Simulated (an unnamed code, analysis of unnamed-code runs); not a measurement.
# Migration in Li2O (Fm-3m): H turning about O, charge +1, part 3 of 4

How high is the barrier when H changes place in Li2O (Fm-3m)? The case: H turning about O, charge +1, in a cell of 81 host atoms with 1 H put in.

unnamed code; plane-wave PAW DFT, PBEsol; nudged elastic band between two relaxed defect structures at fixed charge in a uniform background; PAW set soft_1.

So far: The structure; Relaxation of the start point, charge +1; Relaxation of the end point, charge +1.

### 4. Nudged elastic band, charge +1

5 movable images are laid between the ends on a pair-potential path, which keeps atoms from colliding in the first guess. Each image feels the true force across the path and a spring force along it. The highest image is set to climb to the top of the path.

This step: plane-wave PAW DFT, PBEsol; nudged elastic band between two relaxed defect structures at fixed charge in a uniform background; PAW set soft_1.

qp1.neb/input.yaml reads:

```yaml
crystal:
  lattice:
    - [0.0, 6.86718926, 6.86718926]
    - [6.86718926, 0.0, 6.86718926]
    - [6.86718926, 6.86718926, 0.0]
  atoms:
    - { symbol: Li, position: [0.25023947, 0.24850253, 0.25180668] }
    - { symbol: Li, position: [0.08300552, 0.08036746, 0.08432659] }
    - { symbol: O, position: [-0.00061907, -0.00047152, 0.00088487] }
    - { symbol: Li, position: [0.24976965, 0.24845733, 0.5845629] }
    - { symbol: Li, position: [0.08534056, 0.08042159, 0.41631228] }
    - { symbol: O, position: [0.0009221, -0.00198747, 0.33341256] }
    - { symbol: Li, position: [0.24640714, 0.24314424, 0.92325352] }
    - { symbol: Li, position: [0.0828549, 0.08241424, 0.7520747] }
    - { symbol: O, position: [-0.00222258, 0.00114798, 0.66710735] }
    - { symbol: Li, position: [0.24889669, 0.58416932, 0.2505239] }
    - { symbol: Li, position: [0.08312019, 0.41610437, 0.08446128] }
    - { symbol: O, position: [-0.00013031, 0.33137509, 0.00136038] }
    - { symbol: Li, position: [0.24820967, 0.58479829, 0.58135381] }
    - { symbol: Li, position: [0.08531388, 0.41765813, 0.41634762] }
    - { symbol: O, position: [0.00191302, 0.33237996, 0.33267039] }
    - { symbol: Li, position: [0.24634743, 0.58637009, 0.92330689] }
    - { symbol: Li, position: [0.08267181, 0.4160402, 0.75180966] }
    - { symbol: O, position: [-0.00214598, 0.33328839, 0.66715218] }
    - { symbol: Li, position: [0.24906423, 0.91524064, 0.2506827] }
    - { symbol: Li, position: [0.08288629, 0.7521022, 0.08423185] }
    - { symbol: O, position: [-0.00013348, 0.66684894, 0.00136179] }
    - { symbol: Li, position: [0.24968174, 0.916187, 0.58465578] }
    - { symbol: Li, position: [0.0836087, 0.75004009, 0.41610316] }
    - { symbol: O, position: [0.00086705, 0.66697635, 0.33344254] }
    - { symbol: Li, position: [0.24683061, 0.9158007, 0.92018767] }
    - { symbol: Li, position: [0.08278977, 0.74927596, 0.75177837] }
    - { symbol: O, position: [0.00108222, 0.66534101, 0.6676038] }
    - { symbol: Li, position: [0.58294267, 0.24843823, 0.25140788] }
    - { symbol: Li, position: [0.41497313, 0.08039921, 0.08671012] }
    - { symbol: O, position: [0.3319335, -0.00199404, 0.0024128] }
    - { symbol: Li, position: [0.57611479, 0.23066398, 0.57781094] }
    - { symbol: Li, position: [0.41669775, 0.08244184, 0.41804815] }
    - { symbol: O, position: [0.33360584, -0.00211096, 0.33507806] }
    - { symbol: Li, position: [0.57635514, 0.24743461, 0.92772254] }
    - { symbol: Li, position: [0.41241657, 0.0769456, 0.75764789] }
    - { symbol: O, position: [0.33212144, -0.00090908, 0.66910173] }
    - { symbol: Li, position: [0.57972093, 0.58479546, 0.24984686] }
    - { symbol: Li, position: [0.41501101, 0.41765642, 0.08668387] }
    - { symbol: O, position: [0.33120611, 0.33237944, 0.00338958] }
    - { symbol: Li, position: [0.57727425, 0.61058512, 0.5789347] }
    - { symbol: Li, position: [0.41394963, 0.41970037, 0.41528369] }
    - { symbol: O, position: [0.33359057, 0.33285233, 0.33507052] }
    - { symbol: Li, position: [0.58118432, 0.58395578, 0.92024316] }
    - { symbol: Li, position: [0.38675583, 0.42234809, 0.76873846] }
    - { symbol: O, position: [0.33575814, 0.33176715, 0.66854884] }
    - { symbol: Li, position: [0.58304522, 0.91618644, 0.25129337] }
    - { symbol: Li, position: [0.41480002, 0.75002399, 0.08494246] }
    - { symbol: O, position: [0.33195389, 0.66697882, 0.00236856] }
    - { symbol: Li, position: [0.58286691, 0.91575373, 0.58449218] }
    - { symbol: Li, position: [0.41433436, 0.75073035, 0.41568613] }
    - { symbol: O, position: [0.33284273, 0.66614051, 0.33431291] }
    - { symbol: Li, position: [0.58144416, 0.91347599, 0.92021087] }
    - { symbol: Li, position: [0.41289276, 0.75245398, 0.7568716] }
    - { symbol: O, position: [0.33543647, 0.6634554, 0.66873197] }
    - { symbol: Li, position: [0.92159778, 0.24315805, 0.24804605] }
    - { symbol: Li, position: [0.75074543, 0.08241071, 0.08420031] }
    - { symbol: O, position: [0.6656267, 0.00114801, -0.00073939] }
    - { symbol: Li, position: [0.92615559, 0.24741519, 0.57796336] }
    - { symbol: Li, position: [0.75630287, 0.07697349, 0.41375999] }
    - { symbol: O, position: [0.66761256, -0.00091342, 0.33361302] }
    - { symbol: Li, position: [0.91666338, 0.248035, 0.91831557] }
    - { symbol: Li, position: [0.75126226, 0.07318323, 0.75263553] }
    - { symbol: O, position: [0.66653556, -0.00309761, 0.66802535] }
    - { symbol: Li, position: [0.92166166, 0.58636973, 0.24796583] }
    - { symbol: Li, position: [0.75047738, 0.41606307, 0.08399641] }
    - { symbol: O, position: [0.66566922, 0.33328801, -0.00066083] }
    - { symbol: Li, position: [0.91861056, 0.58396626, 0.58281724] }
    - { symbol: Li, position: [0.76735835, 0.42234996, 0.38815344] }
    - { symbol: O, position: [0.66704943, 0.33176923, 0.33726502] }
    - { symbol: Li, position: [0.91647858, 0.58227998, 0.9180951] }
    - { symbol: Li, position: [0.75162778, 0.42270481, 0.75298722] }
    - { symbol: O, position: [0.66506236, 0.33435147, 0.66657175] }
    - { symbol: Li, position: [0.91850309, 0.91580023, 0.24850331] }
    - { symbol: Li, position: [0.75043099, 0.74928106, 0.08411859] }
    - { symbol: O, position: [0.66612886, 0.66533691, 0.00257129] }
    - { symbol: Li, position: [0.91857961, 0.91347141, 0.58307606] }
    - { symbol: Li, position: [0.75551151, 0.75243486, 0.41424809] }
    - { symbol: O, position: [0.66723584, 0.66344882, 0.33693455] }
    - { symbol: Li, position: [0.9165082, 0.91608649, 0.91813895] }
    - { symbol: Li, position: [0.75042858, 0.74862237, 0.75176752] }
    - { symbol: O, position: [0.66655738, 0.66762221, 0.66805804] }
    - { symbol: H, position: [0.59372527, 0.40244526, 0.5950866] }
total_charge: 1
basis:
  ecutwfc: 420
  xc_grid: 2
hamiltonian:
  xc: pbesol
  pseudopotentials: { kind: paw, paw: { folder: soft_1 }, xc_functional: pbe }
kpoints:
  mp_grid: { grid: [1, 1, 1], shift: [0.25, 0.25, 0.25] }
scf:
  occupations: { method: fixed }
  max_iter: 120
output:
  forces: true
neb:
  images: 5
  f_tol: 0.04
  climbing: true
  initial_path: idpp
  max_iterations: 45
  order_check: false
  final_atoms:
    - { symbol: Li, position: [0.25007449, 0.24870079, 0.25100512] }
    - { symbol: Li, position: [0.08594944, 0.08058029, 0.08437978] }
[... 28 atom lines left out ...]
    - { symbol: Li, position: [0.58119602, 0.24747608, 0.57759727] }
[... 2 atom lines left out ...]
    - { symbol: Li, position: [0.5815351, 0.2478279, 0.92716018] }
[... 5 atom lines left out ...]
    - { symbol: Li, position: [0.5654652, 0.61227219, 0.57797952] }
[... 3 atom lines left out ...]
    - { symbol: Li, position: [0.40663931, 0.42275602, 0.75277824] }
[... 9 atom lines left out ...]
    - { symbol: O, position: [0.33088432, 0.66791242, 0.66787748] }
[... 3 atom lines left out ...]
    - { symbol: Li, position: [0.94593724, 0.23177532, 0.5779918] }
[... 3 atom lines left out ...]
    - { symbol: Li, position: [0.75644089, 0.07294358, 0.75278084] }
[... 5 atom lines left out ...]
    - { symbol: Li, position: [0.7554631, 0.42178143, 0.38966247] }
[... 2 atom lines left out ...]
    - { symbol: Li, position: [0.75657812, 0.42289861, 0.76950688] }
    - { symbol: O, position: [0.66778975, 0.33412216, 0.66586111] }
[... 5 atom lines left out ...]
    - { symbol: O, position: [0.66556611, 0.66366671, 0.3367893] }
[... 3 atom lines left out ...]
    - { symbol: H, position: [0.7391848, 0.40556467, 0.59770145] }
```

The run is started by

```sh
dft run input.yaml --threads 4 --pin off --max-ram 8478MiB --backend cpu --events-out ev --progress --plain --runs-dir out
```

Numbers of over 12 decimals in the logs are rounded to 6 here.

Output:

```text
[...]
Warning: neb: disabling space-group detection — the band's intermediate images generally break the endpoint symmetry, so the full k-mesh is solved, and no spatial operation symmetrises the density, except that a semilocal band can use its path's symmetry [...]
[...]
parallel-image band execution: 4 concurrent image workers
NEB image 0
Crystal: 82 atoms, lattice volume = 647.690 Å³
Basis set: ecut = 420 eV, 12627 PW (Γ), exchange–correlation on 144×144×144 points (8 copies of the dense FFT grid, shifted against one another)
Bands: 244, of which v1, the nominal top of the filled ones, is band 162 counted from 1 (161 counted from 0)
Symmetry: 1 space group operations
k-points: 1
[...]
SCF iter   1: F=—  HF=-26206.452424 eV  |F-HF|=—  |Δ(HF+E_count)|=         —  Δρ=5.22e-2  dr2=1.50e1  ethr=3.10e-3  ⟨swp⟩=4.0  Hψ=802  notcnv=0  defer=78
[...]
SCF iter  10: F=-26206.416131 eV  HF=-26206.416131 eV  |F-HF|=1.50e-8  |Δ(HF+E_count)|=   2.27e-7  Δρ=2.54e-6  dr2=3.62e-8  ethr=3.09e-11  ⟨swp⟩=4.0  Hψ=648  notcnv=0
SCF 1 converged in 10 iterations: F = -26206.416131 eV  dr2 = 3.62e-8
[...]
NSCF: frozen V_eff on 1 k-points
NEB image 6
SCF iter   1: F=—  HF=-26206.451532 eV  |F-HF|=—  |Δ(HF+E_count)|=         —  Δρ=5.22e-2  dr2=1.50e1  ethr=3.10e-3  ⟨swp⟩=4.0  Hψ=802  notcnv=0  defer=78
[...]
SCF iter  10: F=-26206.416333 eV  HF=-26206.416333 eV  |F-HF|=1.51e-8  |Δ(HF+E_count)|=   2.28e-7  Δρ=2.55e-6  dr2=3.62e-8  ethr=3.09e-11  ⟨swp⟩=4.0  Hψ=648  notcnv=0
SCF 2 converged in 10 iterations: F = -26206.416333 eV  dr2 = 3.62e-8
[...]
NEB end point (image 0): max|allowed force component| = 7.331e-3 eV/Å (the criterion of neb.relax_end_points is 1.000e-2)
NEB end point (image 6): max|allowed force component| = 1.563e-3 eV/Å (the criterion of neb.relax_end_points is 1.000e-2)
NEB image 1
SCF iter   1: F=—  HF=-26206.347432 eV  |F-HF|=—  |Δ(HF+E_count)|=         —  Δρ=5.20e-2  dr2=1.49e1  ethr=3.10e-3  ⟨swp⟩=4.0  Hψ=802  notcnv=0  defer=78
[...]
SCF iter  10: F=-26206.330701 eV  HF=-26206.330701 eV  |F-HF|=8.59e-9  |Δ(HF+E_count)|=   2.18e-7  Δρ=2.27e-6  dr2=2.95e-8  ethr=3.09e-11  ⟨swp⟩=4.0  Hψ=649  notcnv=0
SCF 3 converged in 10 iterations: F = -26206.330701 eV  dr2 = 2.95e-8
NEB image 2
SCF iter   1: F=—  HF=-26206.177707 eV  |F-HF|=—  |Δ(HF+E_count)|=         —  Δρ=5.19e-2  dr2=1.48e1  ethr=3.10e-3  ⟨swp⟩=4.0  Hψ=802  notcnv=0  defer=78
[...]
SCF iter  10: F=-26206.167071 eV  HF=-26206.167071 eV  |F-HF|=2.01e-8  |Δ(HF+E_count)|=   2.27e-7  Δρ=2.76e-6  dr2=4.20e-8  ethr=3.09e-11  ⟨swp⟩=4.0  Hψ=650  notcnv=0
SCF 4 converged in 10 iterations: F = -26206.167071 eV  dr2 = 4.20e-8
NEB image 3
SCF iter   1: F=—  HF=-26206.091703 eV  |F-HF|=—  |Δ(HF+E_count)|=         —  Δρ=5.18e-2  dr2=1.48e1  ethr=3.10e-3  ⟨swp⟩=4.0  Hψ=802  notcnv=0  defer=78
[...]
SCF iter  10: F=-26206.081873 eV  HF=-26206.081873 eV  |F-HF|=2.86e-8  |Δ(HF+E_count)|=   2.31e-7  Δρ=3.11e-6  dr2=5.30e-8  ethr=3.09e-11  ⟨swp⟩=4.0  Hψ=653  notcnv=0
SCF 5 converged in 10 iterations: F = -26206.081873 eV  dr2 = 5.30e-8
NEB image 4
SCF iter   1: F=—  HF=-26206.179305 eV  |F-HF|=—  |Δ(HF+E_count)|=         —  Δρ=5.19e-2  dr2=1.48e1  ethr=3.10e-3  ⟨swp⟩=4.0  Hψ=802  notcnv=0  defer=78
[...]
SCF iter  10: F=-26206.167804 eV  HF=-26206.167804 eV  |F-HF|=2.07e-8  |Δ(HF+E_count)|=   2.21e-7  Δρ=2.80e-6  dr2=4.29e-8  ethr=3.09e-11  ⟨swp⟩=4.0  Hψ=649  notcnv=0
SCF 6 converged in 10 iterations: F = -26206.167804 eV  dr2 = 4.29e-8
NEB image 5
SCF iter   1: F=—  HF=-26206.347681 eV  |F-HF|=—  |Δ(HF+E_count)|=         —  Δρ=5.20e-2  dr2=1.49e1  ethr=3.10e-3  ⟨swp⟩=4.0  Hψ=802  notcnv=0  defer=78
[...]
SCF iter  10: F=-26206.330518 eV  HF=-26206.330518 eV  |F-HF|=7.43e-9  |Δ(HF+E_count)|=   2.10e-7  Δρ=2.24e-6  dr2=2.92e-8  ethr=3.09e-11  ⟨swp⟩=4.0  Hψ=648  notcnv=0
SCF 7 converged in 10 iterations: F = -26206.330518 eV  dr2 = 2.92e-8
NEB iter   1: max|band force component| = 1.979e0 eV/Å  barrier→ = 0.3343 eV  barrier← = 0.3345 eV  Δτ_max = 0.0630 Å  (70 SCF iters)
NEB image 1
[...]
iter 1 solved again at ethr=1.88e-6 eV; its pass at ethr=3.10e-3 eV (dr2=6.10e-3 eV) is discarded
[...]
SCF iter   7: F=-26206.371637 eV  HF=-26206.371637 eV  |F-HF|=2.95e-8  |Δ(HF+E_count)|=   6.82e-8  Δρ=2.89e-6  dr2=3.94e-8  ethr=3.09e-11  ⟨swp⟩=4.0  Hψ=590  notcnv=0
SCF 8 converged in 7 iterations: F = -26206.371637 eV  dr2 = 3.94e-8
NEB image 2
[...]
SCF iter   7: F=-26206.284531 eV  HF=-26206.284531 eV  |F-HF|=5.93e-8  |Δ(HF+E_count)|=   1.75e-7  Δρ=4.13e-6  dr2=8.12e-8  ethr=3.09e-11  ⟨swp⟩=4.0  Hψ=649  notcnv=0
SCF 9 converged in 7 iterations: F = -26206.284531 eV  dr2 = 8.12e-8
NEB image 3
[...]
SCF iter   7: F=-26206.239605 eV  HF=-26206.239605 eV  |F-HF|=7.11e-8  |Δ(HF+E_count)|=   2.36e-7  Δρ=4.53e-6  dr2=9.83e-8  ethr=3.09e-11  ⟨swp⟩=4.0  Hψ=676  notcnv=0
SCF 10 converged in 7 iterations: F = -26206.239605 eV  dr2 = 9.83e-8
NEB image 4
[...]
SCF iter   7: F=-26206.285683 eV  HF=-26206.285683 eV  |F-HF|=6.13e-8  |Δ(HF+E_count)|=   1.73e-7  Δρ=4.19e-6  dr2=8.41e-8  ethr=3.09e-11  ⟨swp⟩=4.0  Hψ=644  notcnv=0
SCF 11 converged in 7 iterations: F = -26206.285683 eV  dr2 = 8.41e-8
NEB image 5
[...]
SCF iter   7: F=-26206.372152 eV  HF=-26206.372152 eV  |F-HF|=2.94e-8  |Δ(HF+E_count)|=   6.62e-8  Δρ=2.89e-6  dr2=3.97e-8  ethr=3.09e-11  ⟨swp⟩=4.0  Hψ=590  notcnv=0
SCF 12 converged in 7 iterations: F = -26206.372152 eV  dr2 = 3.97e-8
NEB iter   2: max|band force component| = 5.287e-1 eV/Å  barrier→ = 0.1765 eV  barrier← = 0.1767 eV  Δτ_max = 0.1448 Å  (35 SCF iters)
NEB image 1
[...]
SCF iter   7: F=-26206.396017 eV  HF=-26206.396017 eV  |F-HF|=9.90e-9  |Δ(HF+E_count)|=   6.41e-8  Δρ=2.44e-6  dr2=3.35e-8  ethr=3.09e-11  ⟨swp⟩=4.0  Hψ=652  notcnv=0
SCF 13 converged in 7 iterations: F = -26206.396017 eV  dr2 = 3.35e-8
NEB image 2
[...]
SCF iter   8: F=-26206.363544 eV  HF=-26206.363544 eV  |F-HF|=1.54e-8  |Δ(HF+E_count)|=   5.58e-9  Δρ=2.56e-6  dr2=3.39e-8  ethr=3.09e-11  ⟨swp⟩=4.0  Hψ=650  notcnv=0
SCF 14 converged in 8 iterations: F = -26206.363544 eV  dr2 = 3.39e-8
NEB image 3
[...]
SCF iter   8: F=-26206.348682 eV  HF=-26206.348682 eV  |F-HF|=7.57e-10  |Δ(HF+E_count)|=   4.64e-8  Δρ=2.41e-6  dr2=2.94e-8  ethr=3.09e-11  ⟨swp⟩=3.0  Hψ=700  notcnv=0
[...]
NEB image 2
[...]
NEB image 4
[...]
NEB image 5
[...]
NEB image 3
[...]
the band table was solved once a step of the walk had ended and its energy, with any forces and stress, was formed, with the checks that follow a solve (1180 applications of the Hamiltonian). They found nothing against the state; [...]
NEB iter   6: max|band force component| = 2.450e-2 eV/Å  barrier→ = 0.0580 eV  barrier← = 0.0582 eV  CI = image 3  Δτ_max = 0.0000 Å  (25 SCF iters)
SCF converged after 5 iterations
Free energy (F): -26206.358120 eV
[...]
Internal energy: -26206.358120 eV  (E = F + TS)
E sigma→0 (E₀):  -26206.358120 eV
Fermi energy:    2.964869 eV
[...]
--- Forces (eV/Å), atoms counted from 1 ---
  atom   1  Li    -0.00139798     0.00120895     0.00157571
  atom   2  Li     0.00133858    -0.00054815     0.00064694
  [... 28 atoms left out ...]
  atom  31  Li    -0.00116936    -0.00023496    -0.00357746
  [... 2 atoms left out ...]
  atom  34  Li    -0.00009591    -0.00071039     0.00039473
  [... 5 atoms left out ...]
  atom  40  Li     0.00195387    -0.00703326     0.00751078
  [... 3 atoms left out ...]
  atom  44  Li     0.00274301    -0.00117668     0.00039073
  [... 13 atoms left out ...]
  atom  58  Li    -0.00109184     0.00343186     0.00012686
  [... 3 atoms left out ...]
  atom  62  Li     0.00107258     0.00102065    -0.00090667
  [... 5 atoms left out ...]
  atom  68  Li     0.00833823     0.00691456    -0.00650207
  [... 2 atoms left out ...]
  atom  71  Li     0.00256207    -0.00033428     0.00097947
  atom  72  O     -0.01856937    -0.01583838     0.01758291
  [... 9 atoms left out ...]
  atom  82  H      0.01793956     0.02104672    -0.02309784
  max |Σ_I F_I| component: 6.32e-5 eV/Å
--- Band table (eV) ---
[...]
this run last wrote the band of iteration 6 to <dir>
--- NEB band (7 images, 6 band iterations, 229 SCF iterations) ---
  forward barrier  = 0.058010 eV
  backward barrier = 0.058213 eV
  climbing image's point = of an order that was not read
  energies are F+E_penalty+E_count in eV, relative to image 0
  image     s (Å)  Δ vs image 0  max|band force component| (eV/Å)
      0    0.0000      0.000000                                 —
      1    0.3081      0.017055                          1.228e-2
      2    0.6161      0.045641                          2.429e-2
  *   3    0.9243      0.058010                          2.246e-2
      4    1.2309      0.045845                          2.450e-2
      5    1.5375      0.017098                          1.289e-2
      6    1.8442     -0.000202                                 —
  climbing-image geometry (image 3):
  cell:  # Å, volume = 647.6898 Å³
    - [0.0, 6.86718926, 6.86718926]
    - [6.86718926, 0.0, 6.86718926]
    - [6.86718926, 6.86718926, 0.0]
  atoms:
    - { symbol: Li, position: [0.250739, 0.248052, 0.251300] }
    - { symbol: Li, position: [0.086023, 0.079871, 0.081745] }
    - { symbol: O, position: [4.5215173486627875e-5, -0.000964, 0.001504] }
    - { symbol: Li, position: [0.249530, 0.248048, 0.585791] }
    - { symbol: Li, position: [0.085285, 0.079307, 0.417342] }
    - { symbol: O, position: [0.001307, -0.003347, 0.333925] }
    - { symbol: Li, position: [0.249548, 0.247253, 0.919019] }
    - { symbol: Li, position: [0.082824, 0.081927, 0.753077] }
    - { symbol: O, position: [-0.001213, -0.000233, 0.668024] }
    - { symbol: Li, position: [0.248855, 0.583323, 0.251858] }
    - { symbol: Li, position: [0.084610, 0.415119, 0.083731] }
    - { symbol: O, position: [0.000401, 0.330804, 0.001568] }
    - { symbol: Li, position: [0.247046, 0.582629, 0.584991] }
    - { symbol: Li, position: [0.085573, 0.415856, 0.418456] }
    - { symbol: O, position: [0.001302, 0.331362, 0.332558] }
    - { symbol: Li, position: [0.247565, 0.583793, 0.920932] }
    - { symbol: Li, position: [0.082982, 0.415047, 0.752554] }
    - { symbol: O, position: [-0.002003, 0.332696, 0.667949] }
    - { symbol: Li, position: [0.248393, 0.915688, 0.250096] }
    - { symbol: Li, position: [0.084891, 0.751717, 0.083942] }
    - { symbol: O, position: [-0.001212, 0.665540, 0.003876] }
    - { symbol: Li, position: [0.248580, 0.916569, 0.585598] }
    - { symbol: Li, position: [0.083372, 0.748818, 0.417955] }
    - { symbol: O, position: [0.000911, 0.666074, 0.335066] }
    - { symbol: Li, position: [0.247666, 0.918667, 0.918824] }
    - { symbol: Li, position: [0.081883, 0.749430, 0.752704] }
    - { symbol: O, position: [-0.000587, 0.665200, 0.669165] }
    - { symbol: Li, position: [0.582736, 0.248026, 0.251331] }
    - { symbol: Li, position: [0.415120, 0.080570, 0.086387] }
    - { symbol: O, position: [0.332655, -0.000956, 0.001483] }
    - { symbol: Li, position: [0.581568, 0.244813, 0.579835] }
    - { symbol: Li, position: [0.416133, 0.082184, 0.419115] }
    - { symbol: O, position: [0.333661, -0.002941, 0.335314] }
    - { symbol: Li, position: [0.578002, 0.246209, 0.930643] }
    - { symbol: Li, position: [0.415774, 0.081939, 0.753139] }
    - { symbol: O, position: [0.332058, -0.000378, 0.669534] }
    - { symbol: Li, position: [0.572098, 0.586193, 0.249581] }
    - { symbol: Li, position: [0.414249, 0.417966, 0.087128] }
    - { symbol: O, position: [0.333595, 0.332517, 0.001312] }
    - { symbol: Li, position: [0.563200, 0.626520, 0.579874] }
    - { symbol: Li, position: [0.413728, 0.415877, 0.418434] }
    - { symbol: O, position: [0.332859, 0.332001, 0.335493] }
    - { symbol: Li, position: [0.580514, 0.583743, 0.920991] }
    - { symbol: Li, position: [0.405746, 0.420031, 0.756605] }
    - { symbol: O, position: [0.334592, 0.332722, 0.667934] }
    - { symbol: Li, position: [0.582262, 0.915395, 0.252978] }
    - { symbol: Li, position: [0.413054, 0.751791, 0.083870] }
    - { symbol: O, position: [0.331451, 0.667186, 0.003154] }
    - { symbol: Li, position: [0.582032, 0.916655, 0.585600] }
    - { symbol: Li, position: [0.409669, 0.750499, 0.416888] }
    - { symbol: O, position: [0.331193, 0.666067, 0.335033] }
    - { symbol: Li, position: [0.581109, 0.914683, 0.919886] }
    - { symbol: Li, position: [0.408614, 0.755086, 0.761436] }
    - { symbol: O, position: [0.331229, 0.667636, 0.669736] }
    - { symbol: Li, position: [0.925902, 0.235422, 0.245352] }
    - { symbol: Li, position: [0.751488, 0.080590, 0.086388] }
    - { symbol: O, position: [0.666163, -0.000902, 0.001803] }
    - { symbol: Li, position: [0.926689, 0.244686, 0.579872] }
    - { symbol: Li, position: [0.751615, 0.079255, 0.417423] }
    - { symbol: O, position: [0.667185, -0.002922, 0.335298] }
    - { symbol: Li, position: [0.917091, 0.247108, 0.919087] }
    - { symbol: Li, position: [0.753875, 0.071261, 0.754659] }
    - { symbol: O, position: [0.666628, -0.000166, 0.668005] }
    - { symbol: Li, position: [0.924782, 0.586335, 0.249741] }
    - { symbol: Li, position: [0.750161, 0.415122, 0.083622] }
    - { symbol: O, position: [0.665817, 0.332515, 0.001303] }
    - { symbol: Li, position: [0.918167, 0.582627, 0.584963] }
    - { symbol: Li, position: [0.775881, 0.429619, 0.351947] }
    - { symbol: O, position: [0.667927, 0.331410, 0.332473] }
    - { symbol: Li, position: [0.916285, 0.581698, 0.918560] }
    - { symbol: Li, position: [0.751333, 0.419980, 0.756751] }
    - { symbol: O, position: [0.664592, 0.326622, 0.677531] }
    - { symbol: Li, position: [0.918652, 0.915732, 0.250049] }
    - { symbol: Li, position: [0.750056, 0.748285, 0.085156] }
    - { symbol: O, position: [0.665031, 0.665551, 0.003823] }
    - { symbol: Li, position: [0.917933, 0.913669, 0.583293] }
    - { symbol: Li, position: [0.756407, 0.750589, 0.417051] }
    - { symbol: O, position: [0.666659, 0.656460, 0.343437] }
    - { symbol: Li, position: [0.917198, 0.914655, 0.919943] }
    - { symbol: Li, position: [0.749554, 0.749405, 0.752695] }
    - { symbol: O, position: [0.664632, 0.667610, 0.669698] }
    - { symbol: H, position: [0.674358, 0.417272, 0.568565] }
```

Elapsed: 4.4 min, on 4 threads of Arm Neoverse V2, shared host; peak memory 3.7 GiB.

(Part 3 of 4 ends here.)

[Logs are printed without paths, hosts, clocks, repeated set-up lines and the standing remarks that a program may print on its own settings, such as how far it seeks lower states.]

[Hosts, paths, dates, database ids (printed as entryN), source tags and the programs' standing remarks are cut or masked in the printed files.]
